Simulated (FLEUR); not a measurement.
# Magnetic state of EuSe from several starts

Wanted: the moments of EuSe and the energy of each order that was tried.

Method: PBE with U = 6.7 eV, J = 0.7 eV on Eu f; all-electron FLAPW, Dirac cores, scalar-relativistic bands, in FLEUR MaX-R8.1.

Report form: the programs' logs are mostly left out.

## (1) The structure

The structure is cubic, space group Fm-3m (No. 225). The conventional cell has a = 6.191 Å, b = 6.191 Å, c = 6.191 Å, α = 90.00°, β = 90.00°, γ = 90.00°. Eu has 6 Se at 3.10 Å nearest. Se has 6 Eu at 3.10 Å nearest. Farther neighbours and most contacts between anions are not listed.

As a file:

```xyz
2
Lattice="0.0000 3.0955 3.0955 3.0955 0.0000 3.0955 3.0955 3.0955 0.0000" Properties=species:S:1:pos:R:3 pbc="T T T"
Eu    0.0000    0.0000    0.0000
Se    3.0955    3.0955    3.0955
```

## (2) Run 1 (ferro +)

The parallel start comes first: it shows whether parallel moments hold. The U counters the self-interaction that shrinks the moments of a localised shell.

The file n_mmp_mat seeds the f occupations with whole cubic orbitals by Hund's first rule, so that the U acts from the first pass. inpgen writes inp.xml from crystal.txt; cutoffs, mixing, functional, smearing and local orbitals are then set in the file. The k list default-1 (kpts.xml, not shown) is a Γ-centred 6×6×6 mesh; where the ranks do not divide the number of points, some are split in two of half the weight.

The input, inp.xml:

```
<?xml version="1.0" encoding="UTF-8" standalone="no"?>
<fleurInput fleurInputVersion="0.39">
   <comment>
      EuSe
   </comment>
   <calculationSetup>
      <cutoffs Kmax="3.6" Gmax="10.8" GmaxXC="10.8" numbands="0"/>
      <scfLoop itmax="130" minDistance="0.0001" maxIterBroyd="15" imix="Anderson" alpha="0.05" precondParam="0.0" spinf="2.0" sdNocoIR="T"/>
      <coreElectrons ctail="T" frcor="F" kcrel="0" coretail_lmax="0"/>
      <xcFunctional name="pbe" relativisticCorrections="F"/>
      <magnetism jspins="2"/>
      <soc l_soc="F" theta="0.0" phi="0.0" spav="F"/>
      <expertModes spex="0" secvar="F"/>
      <geometryOptimization l_f="F" forcealpha="1.0" forcemix="BFGS" epsdisp="0.00001" epsforce="0.00001"/>
      <ldaU l_linMix="F" mixParam="0.05" spinf="1.0"/>
   </calculationSetup>
   <cell>
      <bzIntegration valenceElectrons="33.0" mode="hist" fermiSmearingEnergy="0.00293995">
         <kPointListSelection listName="default-1"/>
         <xi:include xmlns:xi="http://www.w3.org/2001/XInclude" href="kpts.xml"> </xi:include>
      </bzIntegration>
      <xi:include xmlns:xi="http://www.w3.org/2001/XInclude" href="sym.xml"> </xi:include>
      <bulkLattice scale="1.0">
         <bravaisMatrix>
            <row-1>    0.0000000000000000     5.8496472186992996     5.8496472186992996</row-1>
            <row-2>    5.8496472186992996     0.0000000000000000     5.8496472186992996</row-2>
            <row-3>    5.8496472186992996     5.8496472186992996     0.0000000000000000</row-3>
         </bravaisMatrix>
      </bulkLattice>
   </cell>
   <atomSpecies>
      <species name="Europium (7.000" element="Eu" atomicNumber="63">
         <mtSphere radius="2.8" gridPoints="925" logIncrement="0.014"/>
         <atomicCutoffs lmax="10" lnonsphr="8"/>
         <electronConfig flipSpins="F">
            <coreConfig>(1s1/2) (2s1/2) (2p1/2) (2p3/2) (3s1/2) (3p1/2) (3p3/2) (4s1/2) (3d3/2) (3d5/2) (4p1/2) (4p3/2) (4d3/2) (4d5/2)</coreConfig>
            <valenceConfig>(5s1/2) (5p1/2) (5p3/2) (6s1/2) (4f5/2) (4f7/2)</valenceConfig>
            <stateOccupation state="(4f5/2)" spinUp="3.0" spinDown="0.0"/>
            <stateOccupation state="(4f7/2)" spinUp="4.0" spinDown="0.0"/>
         </electronConfig>
         <energyParameters s="6" p="6" d="5" f="4"/>
         <ldaU l="3" U="6.7" J="0.7" l_amf="F"/>
         <lo type="SCLO" l="0" n="5" eDeriv="0"/>
         <lo type="SCLO" l="1" n="5" eDeriv="0"/>
      </species>
      <species name="Selenium (Se)" element="Se" atomicNumber="34">
         <mtSphere radius="2.8" gridPoints="925" logIncrement="0.014"/>
         <atomicCutoffs lmax="10" lnonsphr="8"/>
         <electronConfig flipSpins="F">
            <coreConfig>(1s1/2) (2s1/2) (2p1/2) (2p3/2) (3s1/2) (3p1/2) (3p3/2)</coreConfig>
            <valenceConfig>(4s1/2) (3d3/2) (3d5/2) (4p1/2) (4p3/2)</valenceConfig>
            <stateOccupation state="(4p1/2)" spinUp="0.666667" spinDown="0.666667"/>
            <stateOccupation state="(4p3/2)" spinUp="1.333333" spinDown="1.333333"/>
         </electronConfig>
         <energyParameters s="4" p="4" d="3" f="4"/>
      </species>
   </atomSpecies>
   <atomGroups>
      <atomGroup species="Europium (7.000">
         <relPos label="                   1">.0000000000 .0000000000 .0000000000</relPos>
         <force calculate="T" relaxXYZ="TTT"/>
      </atomGroup>
      <atomGroup species="Selenium (Se)">
         <relPos label="                   2">1.000/2.000 1.000/2.000 1.000/2.000</relPos>
         <force calculate="T" relaxXYZ="TTT"/>
      </atomGroup>
   </atomGroups>
   <output dos="F" band="F" slice="F">
      <bandDOS minEnergy="-.5*Htr" maxEnergy="0.5*Htr" sigma="0.015" storeEVData="T"/>
      <plotting iplot="0" polar="F">
         <plot TwoD="T" vec1="  1.0  0.0  0.0" vec2="  0.0  1.0  0.0" vec3="  0.0  0.0  1.0" zero="  0.0  0.0  0.0" file="plot"/>
      </plotting>
      <moessbauerParams electricFieldGradient="F" isomerShift="F" coreHyperfine="F" valenceHyperfine="F"/>
   </output>
</fleurInput>
```

The input, crystal.txt:

```
EuSe
&input film=F cartesian=F /
0.00000000000  3.09550000000  3.09550000000
3.09550000000  0.00000000000  3.09550000000
3.09550000000  3.09550000000  0.00000000000
1.8897261246
1.0 1.0 1.0

2
63 0.00000000000  0.00000000000  0.00000000000 : 7.000
34 0.50000000000  0.50000000000  0.50000000000

&kpt div1=6 div2=6 div3=6 gamma=T /
```

The run is started by

```console
$ OMP_NUM_THREADS=1 inpgen -f crystal.txt > inpgen.log  # inp.xml is then edited as shown
$ OMP_NUM_THREADS=1 mpirun -n 4 fleur_MPI > fleur.log
```

The job ended after 13 s (4 MPI ranks of Intel Xeon Platinum 8488C (Sapphire Rapids), shared host; peak memory 0.22 GiB).

This step gave:

| Property | Result |
| --- | --- |
| free energy | -361444.8592 eV |
| program's band gap on this mesh (in a metal only a level spacing) | 1.585 eV |
| magnetization | 7 μB |
| final state | ferromagnetic, with opposed induced moments |
| largest moment | 6.962 μB |

After 16 cycles the largest moment stands at 6.96 μB.

## (3) Start 2: antiferro q=(0,0,1/2) +-

Another pattern of signs weighs the neighbour shells otherwise.

The cell is doubled to 4 atoms to hold this order. The mesh is halved along the doubled vector, so that both cells sample the same points. The k list default-1 (kpts.xml, not shown) is a Γ-centred 6×6×3 mesh.

inp.xml, as its differences from that of step 2:

```diff
@@ -17,3 +17,3 @@
    <cell>
-      <bzIntegration valenceElectrons="33.0" mode="hist" fermiSmearingEnergy="0.00293995">
+      <bzIntegration valenceElectrons="66.0" mode="hist" fermiSmearingEnergy="0.00293995">
          <kPointListSelection listName="default-1"/>
@@ -26,3 +26,3 @@
             <row-2>    5.8496472186992996     0.0000000000000000     5.8496472186992996</row-2>
-            <row-3>    5.8496472186992996     5.8496472186992996     0.0000000000000000</row-3>
+            <row-3>   11.6992944373985992    11.6992944373985992     0.0000000000000000</row-3>
          </bravaisMatrix>
@@ -39,2 +39,16 @@
             <stateOccupation state="(4f7/2)" spinUp="4.0" spinDown="0.0"/>
+         </electronConfig>
+         <energyParameters s="6" p="6" d="5" f="4"/>
+         <ldaU l="3" U="6.7" J="0.7" l_amf="F"/>
+         <lo type="SCLO" l="0" n="5" eDeriv="0"/>
+         <lo type="SCLO" l="1" n="5" eDeriv="0"/>
+      </species>
+      <species name="Europium (-7.000" element="Eu" atomicNumber="63">
+         <mtSphere radius="2.8" gridPoints="925" logIncrement="0.014"/>
+         <atomicCutoffs lmax="10" lnonsphr="8"/>
+         <electronConfig flipSpins="F">
+            <coreConfig>(1s1/2) (2s1/2) (2p1/2) (2p3/2) (3s1/2) (3p1/2) (3p3/2) (4s1/2) (3d3/2) (3d5/2) (4p1/2) (4p3/2) (4d3/2) (4d5/2)</coreConfig>
+            <valenceConfig>(5s1/2) (5p1/2) (5p3/2) (6s1/2) (4f5/2) (4f7/2)</valenceConfig>
+            <stateOccupation state="(4f5/2)" spinUp="0.0" spinDown="3.0"/>
+            <stateOccupation state="(4f7/2)" spinUp="0.0" spinDown="4.0"/>
          </electronConfig>
@@ -62,4 +76,9 @@
       </atomGroup>
+      <atomGroup species="Europium (-7.000">
+         <relPos label="                   2">.0000000000 .0000000000 1.000/2.000</relPos>
+         <force calculate="T" relaxXYZ="TTT"/>
+      </atomGroup>
       <atomGroup species="Selenium (Se)">
-         <relPos label="                   2">1.000/2.000 1.000/2.000 1.000/2.000</relPos>
+         <relPos label="                   3">1.000/2.000 1.000/2.000 1.000/4.000</relPos>
+         <relPos label="                   4">1.000/2.000 1.000/2.000 -1.000/4.000</relPos>
          <force calculate="T" relaxXYZ="TTT"/>
```

The input, crystal.txt:

```
EuSe
&input film=F cartesian=F /
0.00000000000  3.09550000000  3.09550000000
3.09550000000  0.00000000000  3.09550000000
6.19100000000  6.19100000000  0.00000000000
1.8897261246
1.0 1.0 1.0

4
63 0.00000000000  0.00000000000  0.00000000000 : 7.000
63 0.00000000000  0.00000000000  0.50000000000 : -7.000
34 0.50000000000  0.50000000000  0.25000000000
34 0.50000000000  0.50000000000  0.75000000000

&kpt div1=6 div2=6 div3=3 gamma=T /
```

It took 61 s on 4 MPI ranks; peak memory 0.52 GiB.

Spin moment in the muffin-tin sphere by atom:

```csv
atom,spin moment in the muffin-tin sphere (μB)
Eu1,6.97
Eu2,-6.97
Se3,0.00
Se4,0.00
```

Read from the output:

- free energy: -722889.7215 eV
- program's band gap on this mesh (in a metal only a level spacing): 2.076 eV
- magnetization: 0 μB
- final state: antiferromagnetic

It lies 1.48 meV a seeded atom under the first start, and its largest moment is 6.97 μB against 6.96 μB.

## (4) Start 3: antiferro q=(0,1/2,1/2) +-

An opposed order shows whether neighbours prefer unlike signs.

This order needs a doubled cell of 4 atoms. The mesh is halved along the doubled vector, so that both cells sample the same points. The k list default-1 (kpts.xml, not shown) is a Γ-centred 6×3×6 mesh.

inp.xml, as its differences from that of step 3:

```diff
@@ -25,4 +25,4 @@
             <row-1>    0.0000000000000000     5.8496472186992996     5.8496472186992996</row-1>
-            <row-2>    5.8496472186992996     0.0000000000000000     5.8496472186992996</row-2>
-            <row-3>   11.6992944373985992    11.6992944373985992     0.0000000000000000</row-3>
+            <row-2>   11.6992944373985992     0.0000000000000000    11.6992944373985992</row-2>
+            <row-3>   11.6992944373985992     5.8496472186992996     5.8496472186992996</row-3>
          </bravaisMatrix>
@@ -77,3 +77,3 @@
       <atomGroup species="Europium (-7.000">
-         <relPos label="                   2">.0000000000 .0000000000 1.000/2.000</relPos>
+         <relPos label="                   2">.0000000000 1.000/2.000 .0000000000</relPos>
          <force calculate="T" relaxXYZ="TTT"/>
@@ -81,4 +81,7 @@
       <atomGroup species="Selenium (Se)">
-         <relPos label="                   3">1.000/2.000 1.000/2.000 1.000/4.000</relPos>
-         <relPos label="                   4">1.000/2.000 1.000/2.000 -1.000/4.000</relPos>
+         <relPos label="                   3">1.000/2.000 .0000000000 1.000/2.000</relPos>
+         <force calculate="T" relaxXYZ="TTT"/>
+      </atomGroup>
+      <atomGroup species="Selenium (Se)">
+         <relPos label="                   4">1.000/2.000 1.000/2.000 1.000/2.000</relPos>
          <force calculate="T" relaxXYZ="TTT"/>
```

The input, crystal.txt:

```
EuSe
&input film=F cartesian=F /
0.00000000000  3.09550000000  3.09550000000
6.19100000000  0.00000000000  6.19100000000
6.19100000000  3.09550000000  3.09550000000
1.8897261246
1.0 1.0 1.0

4
63 0.00000000000  0.00000000000  0.00000000000 : 7.000
63 0.00000000000  0.50000000000  0.00000000000 : -7.000
34 0.50000000000  0.00000000000  0.50000000000
34 0.50000000000  0.50000000000  0.50000000000

&kpt div1=6 div2=3 div3=6 gamma=T /
```

Elapsed: 69 s, on 4 MPI ranks; peak memory 0.54 GiB; 4.5 min of CPU time.

Spin moment in the muffin-tin sphere by atom:

```
atom  spin moment in the muffin-tin sphere (μB)
 Eu1                                       6.96
 Eu2                                      -6.96
 Se3                                       0.02
 Se4                                      -0.02
```

This step gave:

```yaml
free_energy: -722889.7144 eV
program_s_band_gap_on_this_mesh_in_a_metal_only_a_level_spacing: 2.002 eV
magnetization: 0 μB
final_state: antiferromagnetic
```

It lies 2.02 meV a seeded atom over the first start, and its largest moment is 6.96 μB against 6.96 μB.

## (5) An attempt with other settings

An input with a fault is tried, to see how the program answers.

inp.xml, as its differences from that of step 2:

```diff
@@ -6,4 +6,4 @@
    <calculationSetup>
-      <cutoffs Kmax="3.6" Gmax="10.8" GmaxXC="10.8" numbands="0"/>
-      <scfLoop itmax="130" minDistance="0.0001" maxIterBroyd="15" imix="Anderson" alpha="0.05" precondParam="0.0" spinf="2.0" sdNocoIR="T"/>
+      <cutoffs Kmax="400" Gmax="10.8" GmaxXC="10.8" numbands="0"/>
+      <scfLoop itmax="75" minDistance="0.0001" maxIterBroyd="15" imix="Anderson" alpha="0.05" precondParam="0.0" spinf="2.0" sdNocoIR="T"/>
       <coreElectrons ctail="T" frcor="F" kcrel="0" coretail_lmax="0"/>
```

crystal.txt is that of step 2.

Wall time 22 s (4 MPI ranks); peak memory 6.7 GiB.

The run ended with an error.

The job was stopped from outside, at its memory limit.

The fault in the input: a cutoff typed in eV.

Kmax is a wavevector in 1/bohr, usually 3.5 to 5.

## (6) Energies of the orders

Free energies are divided by the number of seeded atoms, so that cells of unlike size compare. Wavevectors q in the names are fractions of the primitive cell's reciprocal vectors.

Orders:

```csv
start,final state,typed order kept,energy over the lowest (meV a seeded atom),largest sphere moment (μB),net moment (μB a primitive cell),mesh matched,CPU time (s)
ferro +,"ferromagnetic, with opposed induced moments",yes,1.482,6.962,7,yes,51.6
"antiferro q=(0,0,1/2) +-",antiferromagnetic,yes,0,6.97,0,yes,241.7
"antiferro q=(0,1/2,1/2) +-",antiferromagnetic,yes,3.505,6.961,0,yes,271.9
```

## (7) Spin–orbit coupling, moments along [001]

Spin–orbit coupling ties the spins to the lattice and lets orbital moments form.

A new self-consistent run of the start antiferro q=(0,0,1/2) +-, with the moments along z. Here n_mmp_mat seeds f states of whole m by Hund's three rules. The k list default-1 (kpts.xml, not shown) is a Γ-centred 6×6×3 mesh.

inp.xml, as its differences from that of step 2:

```diff
@@ -6,3 +6,3 @@
    <calculationSetup>
-      <cutoffs Kmax="3.6" Gmax="10.8" GmaxXC="10.8" numbands="0"/>
+      <cutoffs Kmax="3.6" Gmax="10.8" GmaxXC="10.8" numbands="146"/>
       <scfLoop itmax="130" minDistance="0.0001" maxIterBroyd="15" imix="Anderson" alpha="0.05" precondParam="0.0" spinf="2.0" sdNocoIR="T"/>
@@ -11,3 +11,3 @@
       <magnetism jspins="2"/>
-      <soc l_soc="F" theta="0.0" phi="0.0" spav="F"/>
+      <soc l_soc="T" theta="0.0" phi="0.0" spav="F"/>
       <expertModes spex="0" secvar="F"/>
@@ -17,3 +17,3 @@
    <cell>
-      <bzIntegration valenceElectrons="33.0" mode="hist" fermiSmearingEnergy="0.00293995">
+      <bzIntegration valenceElectrons="66.0" mode="hist" fermiSmearingEnergy="0.00293995">
          <kPointListSelection listName="default-1"/>
@@ -26,3 +26,3 @@
             <row-2>    5.8496472186992996     0.0000000000000000     5.8496472186992996</row-2>
-            <row-3>    5.8496472186992996     5.8496472186992996     0.0000000000000000</row-3>
+            <row-3>   11.6992944373985992    11.6992944373985992     0.0000000000000000</row-3>
          </bravaisMatrix>
@@ -39,2 +39,16 @@
             <stateOccupation state="(4f7/2)" spinUp="4.0" spinDown="0.0"/>
+         </electronConfig>
+         <energyParameters s="6" p="6" d="5" f="4"/>
+         <ldaU l="3" U="6.7" J="0.7" l_amf="F"/>
+         <lo type="SCLO" l="0" n="5" eDeriv="0"/>
+         <lo type="SCLO" l="1" n="5" eDeriv="0"/>
+      </species>
+      <species name="Europium (-7.000" element="Eu" atomicNumber="63">
+         <mtSphere radius="2.8" gridPoints="925" logIncrement="0.014"/>
+         <atomicCutoffs lmax="10" lnonsphr="8"/>
+         <electronConfig flipSpins="F">
+            <coreConfig>(1s1/2) (2s1/2) (2p1/2) (2p3/2) (3s1/2) (3p1/2) (3p3/2) (4s1/2) (3d3/2) (3d5/2) (4p1/2) (4p3/2) (4d3/2) (4d5/2)</coreConfig>
+            <valenceConfig>(5s1/2) (5p1/2) (5p3/2) (6s1/2) (4f5/2) (4f7/2)</valenceConfig>
+            <stateOccupation state="(4f5/2)" spinUp="0.0" spinDown="3.0"/>
+            <stateOccupation state="(4f7/2)" spinUp="0.0" spinDown="4.0"/>
          </electronConfig>
@@ -62,4 +76,9 @@
       </atomGroup>
+      <atomGroup species="Europium (-7.000">
+         <relPos label="                   2">.0000000000 .0000000000 1.000/2.000</relPos>
+         <force calculate="T" relaxXYZ="TTT"/>
+      </atomGroup>
       <atomGroup species="Selenium (Se)">
-         <relPos label="                   2">1.000/2.000 1.000/2.000 1.000/2.000</relPos>
+         <relPos label="                   3">1.000/2.000 1.000/2.000 1.000/4.000</relPos>
+         <relPos label="                   4">1.000/2.000 1.000/2.000 -1.000/4.000</relPos>
          <force calculate="T" relaxXYZ="TTT"/>
```

The input, crystal.txt:

```
EuSe
&input film=F cartesian=F /
0.00000000000  3.09550000000  3.09550000000
3.09550000000  0.00000000000  3.09550000000
6.19100000000  6.19100000000  0.00000000000
1.8897261246
1.0 1.0 1.0

4
63 0.00000000000  0.00000000000  0.00000000000 : 7.000
63 0.00000000000  0.00000000000  0.50000000000 : -7.000
34 0.50000000000  0.50000000000  0.25000000000
34 0.50000000000  0.50000000000  0.75000000000

&soc 0.0000000 0.0000000 /
&kpt div1=6 div2=6 div3=3 gamma=T /
```

Elapsed: 4.3 min, on 4 MPI ranks; peak memory 1 GiB.

Spin moment in the muffin-tin sphere by atom:

| atom | spin moment in the muffin-tin sphere (μB) |
| --- | --- |
| Eu1 | 6.96 |
| Eu2 | -6.96 |
| Se3 | 0.00 |
| Se4 | 0.00 |

This step gave:

| Property | Result |
| --- | --- |
| free energy | -722890.3303 eV |
| program's band gap on this mesh (in a metal only a level spacing) | 1.950 eV |
| magnetization | 0 μB |
| final state | antiferromagnetic |
| orbital moment along the spin | -0.0064 μB |

Orbital moment in the sphere, along the spin axis by atom:

```csv
atom,"orbital moment in the sphere, along the spin axis (μB)"
Eu1,-0.0064
Eu2,0.0064
Se3,0.0000
Se4,0.0000
```

## (8) Summary of results

```
lowest state found                                                          : antiferromagnetic (typed antiferro q=(0,0,1/2) +-)
largest site spin moment                                                    : 6.97 μB
next finished state                                                         : ferromagnetic, with opposed induced moments, 1.48 meV a seeded atom higher
orbital moment on the atom of largest spin, along its spin (spin–orbit run) : -0.0064 μB
spin plus orbital moment                                                    : Eu 6.96 μB
```

**Reading.** The lowest state found is antiferromagnetic, reached from the start antiferro q=(0,0,1/2) +-, with moments up to 6.97 μB. The two lowest states lie so close that the mesh, the functional or spin–orbit coupling could swap them. The shell is near half filling, where Hund's rules give no orbital moment. Only 3 starts were tried; other patterns of signs, canted and longer-period orders were not. The f shell is half filled, so the spin-only picture is fair.

[Logs and program files are shortened in this print: banners, set-up blocks, solver, clock and traceback lines can be left out without a mark of their own.]

[Logs are printed without paths, hosts, clocks, repeated set-up lines and the standing remarks that a program may print on its own settings, such as how far it seeks lower states.]

[Hosts, paths, dates, database ids (printed as entryN), source tags and the programs' standing remarks are cut or masked in the printed files.]

[Where a cell is said to come from a database of computed structures, the database is the Materials Project.]
